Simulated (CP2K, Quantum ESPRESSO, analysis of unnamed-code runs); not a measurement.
## H_Cl in LiCl (Fm-3m): how far do the levels depend on the basis and the functional? (CP2K)

Question: at which Fermi levels does H_Cl in LiCl (Fm-3m) change its charge, and how much of the answer depends on the basis and the functional? The model is a cell of 64 host atoms with 1 Cl taken out and 1 H put in.

Main program and level: CP2K 2026.2; CP2K Gaussian and plane waves DFT, PBEsol, SR-DZVP basis, GTH potentials; charged supercells in a uniform background, point-charge correction with alignment at far sites; energies and band edges count from a defect-free reference that was run again at each level.

## 1. The structure

The cell holds 64 atoms: 32 Li, 31 Cl and 1 H. Its edges and angles: a = 10.168 Å, b = 10.168 Å, c = 10.168 Å, α = 90.0°, β = 90.0°, γ = 90.0°. It derives from LiCl (space group Fm-3m). Nearest the centre at fractional (0.250, 0.500, 0.500): H31 at 0.00 Å, Li28 at 2.54 Å, Li19 at 2.54 Å, Li25 at 2.55 Å, Li27 at 2.55 Å, Li12 at 2.55 Å, Li57 at 2.55 Å, Cl16 at 3.60 Å.

The host's dielectric constants go in as inputs: 3.07 for the electrons alone, 11.73 with the ions, from a response run on this crystal (DFPT, PBEsol, Quantum ESPRESSO) at that run's own cell.

The cell's shortest repeat is 10.2 Å.

The lattice is that of the generated start and is not relaxed at this level, so the cell is under some stress. The defect cells started from host positions that belonged to a slightly different cell and were relaxed from there (far atoms can keep part of that offset, which is not corrected); the defect-free reference was therefore run again, with its atoms relaxed in this cell from the symmetric sites after random displacements of about 0.02 Å, and all energies, band edges, site potentials and the largest displacements by state count from it. The distances above are those of the first positions.

## 2. Band edges

Levels are counted from the valence top, which comes from the defect-free supercell, zone centre alone; the energy of the host comes from the defect-free supercell at the defects' own k-points, so that the host's part of the sampling error cancels.

The reference run again (same program, basis, grids and k-point as the defect cells; input and log not shown here) gives a total energy of -19569.830 eV, 0.009 eV below the mismatched cell, a highest filled level at 0.682 eV and a lowest empty one at 6.890 eV on its own zero.

The gap at this level is 6.21 eV.

Test of the sampling: at the zone centre alone the host's energy lies 8 meV an atom above its value on a dense mesh of the primitive cell, both taken in plane waves, close enough for the relaxations.

## 3. Relaxing each charge state

Each state starts from the atoms near the defect displaced at random, so that no symmetry of the ideal site is imposed. An odd electron count needs spin polarisation, and the total moment is held fixed to keep the state apart from its neighbours in spin. Charge −1 is shown in full.

Input file defect.inp:

```
&GLOBAL
  PROJECT defect
  RUN_TYPE GEO_OPT
  PRINT_LEVEL LOW
&END GLOBAL
&FORCE_EVAL
  METHOD QS
  &DFT
    BASIS_SET_FILE_NAME BASIS_MOLOPT
    POTENTIAL_FILE_NAME GTH_POTENTIALS
    UKS T
    MULTIPLICITY 2
    CHARGE -1
    &MGRID
      CUTOFF 500
      REL_CUTOFF 45
      NGRIDS 5
    &END MGRID
    &QS
      METHOD GPW
      EPS_DEFAULT 1.0E-10
      EXTRAPOLATION USE_PREV_P
    &END QS
    &SCF
      SCF_GUESS ATOMIC
      EPS_SCF 1.0E-5
      MAX_SCF 150
      ADDED_MOS 16 16
      CHOLESKY OFF
      EPS_EIGVAL 1.0E-7
      &DIAGONALIZATION ON
        ALGORITHM STANDARD
      &END DIAGONALIZATION
      &MIXING ON
        METHOD BROYDEN_MIXING
        ALPHA 0.2
        BETA 1.5
        NBUFFER 8
      &END MIXING
      &SMEAR ON
        METHOD FERMI_DIRAC
        ELECTRONIC_TEMPERATURE [K] 116.045
        FIXED_MAGNETIC_MOMENT 1
      &END SMEAR
    &END SCF
    &XC
      &XC_FUNCTIONAL
        &GGA_X_PBE_SOL
        &END GGA_X_PBE_SOL
        &GGA_C_PBE_SOL
        &END GGA_C_PBE_SOL
      &END XC_FUNCTIONAL
    &END XC
    &PRINT
      &KPOINTS ON
      &END KPOINTS
      &MULLIKEN ON
        &EACH
          QS_SCF 0
          GEO_OPT 0
          CELL_OPT 0
          MD 0
        &END EACH
        ADD_LAST NUMERIC
      &END MULLIKEN
      &MO ON
        ENERGIES T
        OCCUPATION_NUMBERS T
        &EACH
          QS_SCF 0
          GEO_OPT 0
          CELL_OPT 0
          MD 0
        &END EACH
        ADD_LAST NUMERIC
      &END MO
      &E_DENSITY_CUBE ON
        STRIDE 2 2 2
        &EACH
          QS_SCF 0
          GEO_OPT 0
          CELL_OPT 0
          MD 0
        &END EACH
        ADD_LAST NUMERIC
      &END E_DENSITY_CUBE
      &V_HARTREE_CUBE ON
        STRIDE 2 2 2
        &EACH
          QS_SCF 0
          GEO_OPT 0
          CELL_OPT 0
          MD 0
        &END EACH
        ADD_LAST NUMERIC
      &END V_HARTREE_CUBE
    &END PRINT
  &END DFT
  &SUBSYS
    &CELL
      A 10.1684892000 0.0000000000 0.0000000000
      B 0.0000000000 10.1684892000 0.0000000000
      C 0.0000000000 0.0000000000 10.1684892000
      PERIODIC XYZ
    &END CELL
    &COORD
      Li  -0.0102277375 -0.0077383156 -0.0096362375
      Li  -0.0258836898 2.5710683059 2.5041946834
      Li  2.5356662625 -0.0068243156 2.5382977625
      Li  2.5421792625 2.5387946844 -0.0153952375
      Cl  -0.0121537375 -0.0048553156 2.5373367625
      Cl  -0.0056787375 2.5427736844 -0.0104212375
      Cl  2.5374242625 -0.0098263156 -0.0085922375
      Cl  2.5525074541 2.5789065541 2.5671389715
      Li  -0.0105817375 -0.0153183156 5.0886337625
      Li  -0.0137319793 2.5808426453 7.6563858548
      Li  2.5339572625 -0.0116773156 7.6322627625
      Li  2.5731395596 2.5712264787 5.0731021005
      Cl  -0.0108247375 -0.0087563156 7.6360807625
      Cl  0.0156669003 2.5560777321 5.0490246388
      Cl  2.5357502625 -0.0095753156 5.0854367625
      Cl  2.5915370930 2.5283637835 7.6194397807
      Li  -0.0073087375 5.0904656844 -0.0063182375
      Li  -0.0259748016 7.6015472948 2.5024776955
      Li  2.5702492757 5.1252425299 2.5495714868
      Li  2.5405082625 7.6344466844 -0.0073902375
      Cl  -0.0154018348 5.1292676347 2.5675502522
      Cl  -0.0066917375 7.6347656844 -0.0083462375
      Cl  2.5392412625 5.0904836844 -0.0083712375
      Cl  2.5801629533 7.6125024241 2.5590044668
      Li  -0.0087980393 5.1224727821 5.0728950284
      Li  0.0155807724 7.6760066100 7.6222818609
      Li  2.5673125281 5.0409386065 7.6291971082
      Li  2.5773517958 7.6009974440 5.0776986123
      Cl  -0.0123483657 5.1331776035 7.6345494557
      Cl  0.0332919262 7.6507409965 5.0632704524
      H   2.5307633231 5.0668800741 5.1336007536
      Cl  2.5524260050 7.5868421418 7.6386708195
      Li  5.0806142625 -0.0078313156 -0.0089772375
      Li  5.0828551623 2.5251363272 2.4917309491
      Li  7.6283982625 -0.0012783156 2.5379747625
      Li  7.6361452625 2.5456506844 -0.0117152375
      Cl  5.0864672625 -0.0059923156 2.5368717625
      Cl  5.0874382625 2.5416156844 -0.0140812375
      Cl  7.6330522625 -0.0075863156 -0.0106852375
      Cl  7.6341672625 2.5435446844 2.5371687625
      Li  5.0836542625 -0.0126103156 5.0860007625
      Li  5.1297719145 2.5054486075 7.6310559722
      Li  7.6275272625 -0.0091283156 7.6376177625
      Li  7.6470352625 2.5343456844 5.0854087625
      Cl  5.0835692625 -0.0109273156 7.6359517625
      Cl  5.1164270461 2.4976376172 5.1025496044
      Cl  7.6350942625 -0.0087613156 5.0861307625
      Cl  7.6388462625 2.5387186844 7.6349107625
      Li  5.0851152625 5.0924306844 -0.0041862375
      Li  5.1033036440 7.6223622009 2.4936634823
      Li  7.6356992625 5.0942986844 2.5416747625
      Li  7.6316322625 7.6414356844 -0.0068652375
      Cl  5.0414815460 5.1015166456 2.5327525788
      Cl  5.0857902625 7.6370236844 -0.0060942375
      Cl  7.6323872625 5.0941796844 -0.0055182375
      Cl  7.6351832625 7.6385236844 2.5382747625
      Li  5.0743571961 5.0378668988 5.0745837890
      Li  5.0543442035 7.6618254641 7.6597287800
      Li  7.6385542625 5.0882826844 7.6400667625
      Li  7.6336482625 7.6333366844 5.0828207625
      Cl  5.1194720370 5.0934209562 7.5972678685
      Cl  5.1089207927 7.6561099467 5.1260752182
      Cl  7.6381972625 5.0873366844 5.0902047625
      Cl  7.6350022625 7.6347256844 7.6331747625
    &END COORD
    &KIND Li
      BASIS_SET DZVP-MOLOPT-SR-GTH-q3
      POTENTIAL GTH-PBE-q3
    &END KIND
    &KIND Cl
      BASIS_SET DZVP-MOLOPT-SR-GTH-q7
      POTENTIAL GTH-PBE-q7
    &END KIND
    &KIND H
      BASIS_SET DZVP-MOLOPT-SR-GTH-q1
      POTENTIAL GTH-PBE-q1
    &END KIND
    &PRINT
      &ATOMIC_COORDINATES ON
      &END ATOMIC_COORDINATES
      &CELL ON
      &END CELL
    &END PRINT
  &END SUBSYS
  &PRINT
    &FORCES ON
    &END FORCES
  &END PRINT
&END FORCE_EVAL
&MOTION
  &GEO_OPT
    OPTIMIZER BFGS
    MAX_ITER 80
    MAX_FORCE [eV*angstrom^-1] 0.04
    RMS_FORCE [eV*angstrom^-1] 0.04
    MAX_DR 5.0E-2
    RMS_DR 3.0E-2
  &END GEO_OPT
  &PRINT
    &TRAJECTORY ON
    &END TRAJECTORY
    &CELL ON
    &END CELL
    &FORCES ON
    &END FORCES
    &RESTART OFF
    &END RESTART
    &RESTART_HISTORY OFF
    &END RESTART_HISTORY
  &END PRINT
&END MOTION
```

Command:

```sh
$ OMP_NUM_THREADS=1 cp2k.psmp -i defect.inp -o defect.out
```

Numbers of over 12 decimals in the logs are rounded to 6 here.

Output:

```text
CP2K| version string:                                       CP2K version 2026.2
 CP2K| Input file name                                                defect.inp

[...]
GLOBAL| Basis set file name                                        BASIS_MOLOPT
 GLOBAL| Potential file name                                      GTH_POTENTIALS
[...]
GLOBAL| Project name                                                     defect
 GLOBAL| Run type                                                        GEO_OPT
[...]
GLOBAL| Total number of message passing processes                             1
 GLOBAL| Number of threads for this process                                    1
[...]
CELL| Volume [angstrom^3]:                                          1051.403201
 CELL| Vector a [angstrom]:      10.168     0.000     0.000   |a| =    10.168489
 CELL| Vector b [angstrom]:       0.000    10.168     0.000   |b| =    10.168489
 CELL| Vector c [angstrom]:       0.000     0.000    10.168   |c| =    10.168489
 CELL| Angle (b,c), alpha [degree]:                                    90.000000
 CELL| Angle (a,c), beta  [degree]:                                    90.000000
 CELL| Angle (a,b), gamma [degree]:                                    90.000000
 CELL| Numerically orthorhombic:                                             YES
 CELL| Periodicity                                                           XYZ

[...]
TOTAL NUMBERS AND MAXIMUM NUMBERS

  Total number of            - Atomic kinds:                                   3
                             - Atoms:                                         64
                             - Shell sets:                                    64
                             - Shells:                                       286
                             - Primitive Cartesian functions:                289
                             - Cartesian basis functions:                    631
                             - Spherical basis functions:                    600

  Maximum angular momentum of- Orbital basis functions:                        2
                             - Local part of the GTH pseudopotential:          6
                             - Non-local part of the GTH pseudopotential:      2

 MODULE QUICKSTEP: ATOMIC COORDINATES IN ANGSTROM

   Atom Kind Element         X             Y             Z       Z(eff)     Mass
[... as in the input ...]

 SCF PARAMETERS         Density guess:                                    ATOMIC
                        --------------------------------------------------------
                        max_scf:                                             150
                        max_scf_history:                                       0
                        max_diis:                                              4
                        --------------------------------------------------------
                        eps_scf:                                        1.00E-05
                        eps_scf_history:                                0.00E+00
                        eps_diis:                                       1.00E-01
                        eps_eigval:                                     1.00E-07
                        --------------------------------------------------------
                        level_shift [a.u.]:                             0.000000
                        added MOs                                        16   16
                        --------------------------------------------------------
                        Mixing method:                            BROYDEN_MIXING
                                                charge density mixing in g-space
                        --------------------------------------------------------
                        Smear method:                                FERMI_DIRAC
                        Electronic temperature [K]:                        116.0
                        Electronic temperature [a.u.]:                  3.67E-04
                        Accuracy threshold:                             1.00E-10
                        Fixed magnetic moment set to:                        1.0
                        --------------------------------------------------------
                        No outer SCF

 BFGS| Use rational function optimization for step estimation:                NO
 BFGS| Use model Hessian for initial guess:                                  YES
 BFGS| Restart Hessian:                                                       NO
 BFGS| Trust radius:                                                       0.472

[...]
***                     STARTING GEOMETRY OPTIMIZATION                      ***
 ***                                   BFGS                                  ***
[...]
Extrapolation method: initial_guess

 Spin 1

 Number of electrons:                                                        158
 Number of occupied orbitals:                                                158
 Number of molecular orbitals:                                               174

 Spin 2

 Number of electrons:                                                        157
 Number of occupied orbitals:                                                157
[...]
***                    GEOMETRY OPTIMIZATION COMPLETED                      ***
[...]
write_final_structure: Optimization converged, writing XYZ file gladly:
  defect-FINAL-1_5.xyz

 write_final_structure: Optimization converged, writing CIF file gladly:
  defect-FINAL-1_5.cif

 write_final_structure: Done!

                    Reevaluating energy at the minimum

 Extrapolation method: previous_p

 Spin 1

 Number of electrons:                                                        158
 Number of occupied orbitals:                                                158
 Number of molecular orbitals:                                               174

 Spin 2

 Number of electrons:                                                        157
 Number of occupied orbitals:                                                157
 Number of molecular orbitals:                                               173

 Number of orbital functions:                                                600
 Number of independent orbital functions:                                    600

 SCF WAVEFUNCTION OPTIMIZATION

  Step     Update method    Convergence         Total energy    Change
  ------------------------------------------------------------------------------
     1 Broy./Diag. 0.20E+00     0.00004764      -704.4464490315 -7.04E+02
     2 Broy./Diag. 0.20E+00     0.00000225      -704.4464691913 -2.02E-05

  *** SCF run converged in     2 steps ***

  Electronic density on regular grids:       -314.9999999997        0.0000000003
  Core density on regular grids:              313.9999999643       -0.0000000357
  Total charge density on r-space grids:       -1.0000000355
  Total charge density g-space grids:          -1.0000000355

  Overlap energy of the core charge distribution:               5e-14
  Self energy of the core charge distribution:              -1249.645526
  Core Hamiltonian energy:                                    252.426036
  Hartree energy:                                             441.055245
  Exchange-correlation energy:                               -148.282224
  Electronic entropic energy:                                  -0.000000
  Fermi energy:                                                 0.253123

  Total energy:                                              -704.446469
  Total energy (extrapolated to T->0):                       -704.446469

 MO| ALPHA EIGENVALUES AND OCCUPATION NUMBERS
 MO|
 MO|  Index      Eigenvalue [a.u.]        Eigenvalue [eV]             Occupation
 [... lower levels ...]
 MO|    149               0.009246               0.251589               1.000000
 MO|    150               0.009294               0.252897               1.000000
 MO|    151               0.009318               0.253566               1.000000
 MO|    152               0.009369               0.254938               1.000000
 MO|    153               0.009404               0.255883               1.000000
 MO|    154               0.019108               0.519965               1.000000
 MO|    155               0.019174               0.521755               1.000000
 MO|    156               0.019245               0.523685               1.000000
 MO|    157               0.047741               1.299100               1.000000
 MO|    158               0.247958               6.747286               1.000000
[...]
MO| Sum:                                                             158.000000
 MO| E(Fermi):            0.267563 a.u.          7.280751 eV
 MO| Band gap:            0.031708 a.u.          0.862832 eV

 MO| BETA EIGENVALUES AND OCCUPATION NUMBERS
 MO|
 MO|  Index      Eigenvalue [a.u.]        Eigenvalue [eV]             Occupation
 [... lower levels ...]
[...]
MO|    169               0.327843               8.921074               0.000000
 MO|    170               0.327879               8.922036               0.000000
 MO|    171               0.327956               8.924127               0.000000
 MO|    172               0.328424               8.936876               0.000000
 MO|    173               0.328535               8.939898               0.000000
 MO| Sum:                                                             157.000000
 MO| E(Fermi):            0.238683 a.u.          6.494899 eV
 MO| Band gap:            0.201818 a.u.          5.491747 eV

  Integrated spin density:                                          1.0000000000
  Integrated absolute spin density:                                 1.0225582135

 The sum of alpha and beta density is written in Cube    file format to the file:

 defect-ELECTRON_DENSITY-1_5.cube

 The spin density is written in Cube    file format to the file:

 defect-SPIN_DENSITY-1_5.cube

 !-----------------------------------------------------------------------------!
                     Mulliken Population Analysis

 #  Atom  Element  Kind  Atomic population (alpha,beta) Net charge  Spin moment
       1     Li       1         1.304937     1.284841     0.410223     0.020096
       2     Li       1         1.327687     1.254409     0.417904     0.073278
       3     Li       1         1.319643     1.270734     0.409623     0.048909
       4     Li       1         1.319436     1.270416     0.410148     0.049020
       5     Cl       2         3.715391     3.725835    -0.441227    -0.010444
       6     Cl       2         3.715318     3.725826    -0.441144    -0.010508
       7     Cl       2         3.717706     3.726310    -0.444015    -0.008604
       8     Cl       2         3.716002     3.724215    -0.440218    -0.008213
       9     Li       1         1.319128     1.270289     0.410584     0.048839
      10     Li       1         1.328137     1.251704     0.420159     0.076433
[...]
60     Li       1         1.319159     1.270935     0.409905     0.048224
      61     Cl       2         3.716231     3.723937    -0.440168    -0.007706
      62     Cl       2         3.716196     3.724236    -0.440431    -0.008040
      63     Cl       2         3.709442     3.721399    -0.430841    -0.011958
      64     Cl       2         3.715329     3.725784    -0.441112    -0.010455
 # Total charge and spin      158.000000   157.000000    -1.000000     1.000000

 !-----------------------------------------------------------------------------!

 ENERGY| Total FORCE_EVAL ( QS ) energy [hartree]           -704.446469
```

Run time: 23 min. Hardware: 1 thread of Arm Neoverse V1, shared host; peak memory 3.3 GiB.

The steps and moves of this run count from the displaced start.

The steps of the relaxation:

```tsv
step	energy less that of the first step (eV)
0	0.0000
1	-0.0659
2	-0.1596
3	-0.1697
4	-0.1798
5	-0.1806
```

The atoms that moved most (Å):

```tsv
atom	dx	dy	dz	length
Li27	-0.017	0.039	-0.164	0.169
Li25	0.138	-0.034	0.014	0.143
Li12	-0.022	0.123	0.013	0.126
Li57	-0.118	0.039	0.012	0.125
Li28	-0.026	-0.112	0.010	0.115
Li19	-0.024	-0.041	0.100	0.111
Cl46	-0.061	0.077	-0.022	0.100
Cl62	-0.054	-0.070	-0.044	0.099
```

Neighbours of H31 at the end:

```tsv
atom	distance (Å)
Li27	2.349
Li12	2.378
Li57	2.392
Li28	2.417
Li25	2.435
Li19	2.467
Cl61	3.514
Cl16	3.515
Cl46	3.528
Cl32	3.532
Cl29	3.535
Cl62	3.539
Cl14	3.546
Cl53	3.557
Cl8	3.561
Cl30	3.569
```

Energies on the run's own zero. States near gap, by row:

```tsv
spin	k	band	energy (eV)	filled by count
up	0	154	0.52	1
up	0	155	0.5218	1
up	0	156	0.5237	1
up	0	157	1.299	1
up	0	158	6.747	1
up	0	159	7.61	0
up	0	160	7.611	0
up	0	161	7.611	0
up	0	162	7.746	0
down	0	153	0.2638	1
down	0	154	0.527	1
down	0	155	0.5288	1
down	0	156	0.5307	1
down	0	157	1.322	1
down	0	158	6.814	0
down	0	159	7.662	0
down	0	160	7.663	0
down	0	161	7.663	0
```

(Continued in part 2 of 2.)

[Logs are printed without paths, hosts, clocks, repeated set-up lines and the standing remarks that a program may print on its own settings, such as how far it seeks lower states.]

[Hosts, paths, dates, database ids (printed as entryN), source tags and the programs' standing remarks are cut or masked in the printed files.]

[For some hosts the program warned that the k-mesh of the response run may be too coarse for force constants and the static dielectric constant; such warnings are not shown here.]

[Charge tables in the logs are Mulliken or Hirshfeld populations, whose sizes and signs can differ; where basis functions stand at a vacancy, SIESTA counts their charge against the missing atom's valence.]

[In relaxation paths of CP2K, step 0 can be the structure after the first move, since the trajectory file begins there, and the last row can be the final structure solved once more.]

[This study's Quantum ESPRESSO runs used version 7.5.]
